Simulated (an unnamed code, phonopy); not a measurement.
# Diamond's zone-centre optical mode under volume change: Grüneisen parameter and a test of two scaling laws

## Problem

The zone-centre optical mode of diamond gives the Raman line used to read stress in diamond films and pressure in diamond anvils. Both uses need to know how the frequency follows the volume, and how far a law fitted near equilibrium may be carried beyond its data.

The frequency has been computed for the static lattice in the local density approximation (LDA), at five volumes from 0.97 to 1.03 of the zero-pressure volume $V_0$. The starting structure came from the Crystallography Open Database. A sixth volume, $1.05\,V_0$, is withheld from the fits.

| quantity | symbol | value | unit | origin |
| --- | --- | --- | --- | --- |
| withheld volume over V₀ | $v^*$ | 1.05 | – | setting of the series |
| frequency at V₀ | $\omega_0$ | 1323.42 | cm⁻¹ | computed [1] |
| frequency at 0.97 V₀ (first fitted row) | $\omega_a$ | 1364.88 | cm⁻¹ | computed [1] |
| frequency at 1.03 V₀ (last fitted row) | $\omega_b$ | 1284.17 | cm⁻¹ | computed [1] |

[1] Computed: unnamed-code runs, post-processed by phonopy 4.10.0, DFT LDA, scalar-relativistic, plane waves, PAW.

The two remaining rows are 1343.87 cm⁻¹ at $0.985\,V_0$, where the pressure is 7.26 GPa, and 1303.50 cm⁻¹ at $1.015\,V_0$, where it is −6.78 GPa.

1. Derive $\omega(V)$ for a constant Grüneisen parameter and for a force constant linear in volume. How does $\gamma$ change with volume in each?
2. Fit the power law to the five rows. What is $\gamma$, and do the residuals show a trend?
3. Predict the frequency at $1.05\,V_0$ from each law.
4. Find the pressure coefficient of the line at $V_0$.
5. Which law predicts the withheld frequency better, and why?

## Solution

### Two laws for one force constant

The mode Grüneisen parameter is defined by

$$\gamma=-\frac{d\ln\omega}{d\ln V}.$$

If $\gamma$ is taken as constant, integration gives the power law

$$\omega=\omega_0\left(\frac{V}{V_0}\right)^{-\gamma},$$

which is a straight line of slope $-\gamma$ when $Y=100\ln(\omega/\omega_0)$ is plotted against $X=100\ln(V/V_0)$.

The rival starts from $\omega^2$, which is a force constant divided by a mass. Suppose that the force constant is a short-range term falling linearly with volume, less a long-range term that hardly changes. With the slope at $V_0$ expressed through $\gamma_0$, this is Cochran's form:

$$\omega^2=\omega_0^2\left[1-2\gamma_0\left(\frac{V}{V_0}-1\right)\right].$$

It vanishes at $V/V_0=1+1/(2\gamma_0)$. The picture of competing forces belongs to ionic crystals. Diamond is covalent and non-polar, so the form serves here only as a rival curve.

The laws can have the same slope at $V_0$ and still differ in curvature. With $x=\ln(V/V_0)$ and $\gamma'=d\gamma/d\ln V$ at $V_0$,

$$\ln\frac{\omega}{\omega_0}\approx-\gamma_0x-\tfrac12\gamma' x^2.$$

The power law has $\gamma'=0$. Differentiating the soft-mode law twice gives $\gamma'=\gamma_0(1+2\gamma_0)$.

### The fitted line

With two atoms in the cell, diamond has a single non-zero frequency at the zone centre, which is threefold degenerate. There is therefore no doubt about which mode is followed. In the table, $u$ and $w$ are $X$ and $Y$ less their means.

Fitted rows; u = X less its mean, w = Y less its mean; the sums of the last two columns are S_xx and S_xy (computed: unnamed-code runs, post-processed by phonopy 4.10.0, DFT LDA, scalar-relativistic, plane waves, PAW):

| V/V₀ | ω (cm⁻¹) | P (GPa) | X | Y | u | w | u² | u·w |
| --- | --- | --- | --- | --- | --- | --- | --- | --- |
| 0.97 | 1364.88 | 15.03 | −3.046 | 3.085 | −3.0236 | 3.0670 | 9.142 | −9.273 |
| 0.985 | 1343.87 | 7.26 | −1.511 | 1.533 | −1.4886 | 1.5150 | 2.216 | −2.255 |
| 1 | 1323.42 | −0.01 | 0.000 | 0.000 | 0.0224 | −0.0180 | 0.001 | 0.000 |
| 1.015 | 1303.50 | −6.78 | 1.489 | −1.517 | 1.5114 | −1.5350 | 2.284 | −2.320 |
| 1.03 | 1284.17 | −13.08 | 2.956 | −3.011 | 2.9784 | −3.0290 | 8.871 | −9.022 |
| sum |  |  | −0.112 | 0.090 |  |  | 22.514 | −22.870 |
| mean |  |  | −0.0224 | 0.0180 |  |  |  |  |

The least-squares slope and intercept are

$$-\gamma=\frac{S_{xy}}{S_{xx}}=\frac{-22.870}{22.514}=-1.016,$$

$$a=\bar Y+\gamma\bar X=0.0180-(-1.016)(-0.0224)=-0.00476.$$

The Grüneisen parameter is thus $\gamma=1.02$.

Residuals of the line, Y less (intercept + slope × X) (arithmetic):

| X | Y | line | residual |
| --- | --- | --- | --- |
| −3.046 | 3.085 | 3.0900 | −0.0050 |
| −1.511 | 1.533 | 1.5304 | 0.0026 |
| 0.000 | 0.000 | −0.0048 | 0.0048 |
| 1.489 | −1.517 | −1.5176 | 0.0006 |
| 2.956 | −3.011 | −3.0081 | −0.0029 |

The scatter $s$ is found by squaring the five residuals, adding them, dividing by $5-2=3$ and taking the root, which gives $s=0.0046$. Since $Y$ carries a factor of 100, this is a misfit in per cent of the frequency.

The residuals have a pattern: both end rows lie below the line and the middle row above it. The difference is about 0.01 in $Y$, or $10^{-4}$ in $\ln\omega$. Setting this equal to $\tfrac12\gamma'(0.03)^2$ gives $\gamma'\approx0.2$. The soft-mode law would require about 3. The computed mode therefore has a $\gamma$ that grows slightly with volume, by roughly 0.01 across the fitted range.

### Extrapolation by the power law

The withheld volume lies at $X^*=100\ln1.05=4.879$, outside the fitted rows. The line gives

$$\omega^*_{\rm pow}=1323.42\,\exp\left[\frac{-0.00476-1.016\times4.879}{100}\right]=1259.36\ \text{cm}^{-1}.$$

The standard error of prediction includes the distance from the centre of the data:

$$\sigma_{\rm pred}=s\sqrt{1+\frac1n+\frac{(X^*-\bar X)^2}{S_{xx}}}$$

$$=0.0046\sqrt{1+\frac15+\frac{(4.879+0.0224)^2}{22.514}}=0.0069\ \text{per cent}.$$

The scatter of computed rows is misfit and rounding, not random error, so this figure is a guide without a confidence level.

### Extrapolation by the soft-mode law

A straight line in $\omega^2$ through the first and last fitted rows has the slope

$$c=\frac{1284.17^2-1364.88^2}{1.03-0.97}=-3.563\times10^{6}\ \text{cm}^{-2}.$$

Continued from the last row, it gives

$$\omega^*_{\rm soft}=\sqrt{1284.17^2-3.563\times10^{6}\,(1.05-1.03)}=1256.12\ \text{cm}^{-1}.$$

The same line reaches zero at

$$v_c=1.03+\frac{1284.17^2}{3.563\times10^{6}}=1.49.$$

This volume ratio is so far outside the data that it only measures how fast the force constant falls. It does not forecast an instability of diamond.

### From volume to pressure

With $B_0=-dP/d\ln V$, the chain rule gives $d\omega/dP=\gamma\omega_0/B_0$. The pressures on either side of $V_0$ yield

$$B_0=-\frac{-6.78-7.26}{\ln(1.015/0.985)}=468\ \text{GPa},$$

$$\frac{d\omega}{dP}=\frac{1.02\times1323.42}{468}=2.88\ \text{cm}^{-1}/\text{GPa}.$$

This coefficient holds for hydrostatic pressure. Uniaxial stress, as at the tip of an anvil or in a clamped film, splits the threefold mode and needs more than one constant.

### The withheld volume

The reference is a full LDA calculation at $1.05\,V_0$, made in the same way as the fitted rows. It tests the form of each law, not the accuracy of LDA for real diamond.

| quantity | estimate | reference | unit | estimate less reference |
| --- | --- | --- | --- | --- |
| frequency at 1.05 V₀, power law | 1259.36 | 1259.21 (a) | cm⁻¹ | +0.15 (+0.0 %) |
| the same, soft-mode law | 1256.12 | 1259.21 (a) | cm⁻¹ | −3.1 (−0.2 %) |

(a) Full calculation of the withheld volume, by unnamed-code runs, post-processed by phonopy 4.10.0, DFT LDA, scalar-relativistic, plane waves, PAW.

The power law predicts the withheld volume better. It is 0.15 cm⁻¹ too high, between one and two standard errors of prediction. The curvature seen in the residuals accounts for the sign and order of this miss: carried to $1.05\,V_0$, $\gamma'\approx0.2$ places the mode about 0.02 per cent below the fitted line.

The soft-mode law is 3.1 cm⁻¹ too low, and its shape explains nearly all of that. For a mode close to the power law, $\omega^2/\omega_0^2$ is convex in $V/V_0$, with second derivative $2\gamma(2\gamma+1)\approx6$. Beyond its last point, a chord through 0.97 and 1.03 then falls short at 1.05 by about $\tfrac12\times6\times0.08\times0.02\approx0.005$. This is about a quarter of a per cent in $\omega$, or some 3 cm⁻¹.

The power law is thus a good interpolation formula for diamond and a safe one for a short step outside the data. Its error grows roughly as the square of the distance in $\ln V$, so the success at 5 per cent expansion does not license much larger strains.

For real diamond, the pressure coefficient carries further doubts. LDA usually overbinds, and the static lattice leaves out zero-point motion, which matters for an atom as light as carbon. Both tend to make $B_0$ too large, probably by a few per cent, and so to make the coefficient too small if $\gamma$ and $\omega_0$ are right.

### A neighbouring quantity: the shift on heating

The same law gives the part of the Raman line's thermal shift that comes from expansion: the relative fall in frequency is $\gamma$ times the relative growth in volume. Set against the measured shift at constant pressure, it would test how much of the softening is due to volume and how much to phonon–phonon interaction at fixed volume, which harmonic frequencies leave out.

Measured cost of this study's runs, whether or not they are used above (unnamed code, LDA, C, 2 atoms, cutoff 420 eV), all on 8 threads of Arm Neoverse V2, shared host:

| run | k-mesh | q-mesh | runs | wall time |
| --- | --- | --- | --- | --- |
| cell relaxation | 10×10×10 | – | 1 | 0.56 s |
| cell relaxation | 12×12×12 | – | 2 | 0.36 to 0.76 s each |
| DFPT phonons | 12×12×12 | 6×6×6 | 6 | 26 to 29 s each |
| SCF | 12×12×12 | – | 5 | 0.23 to 0.75 s each |
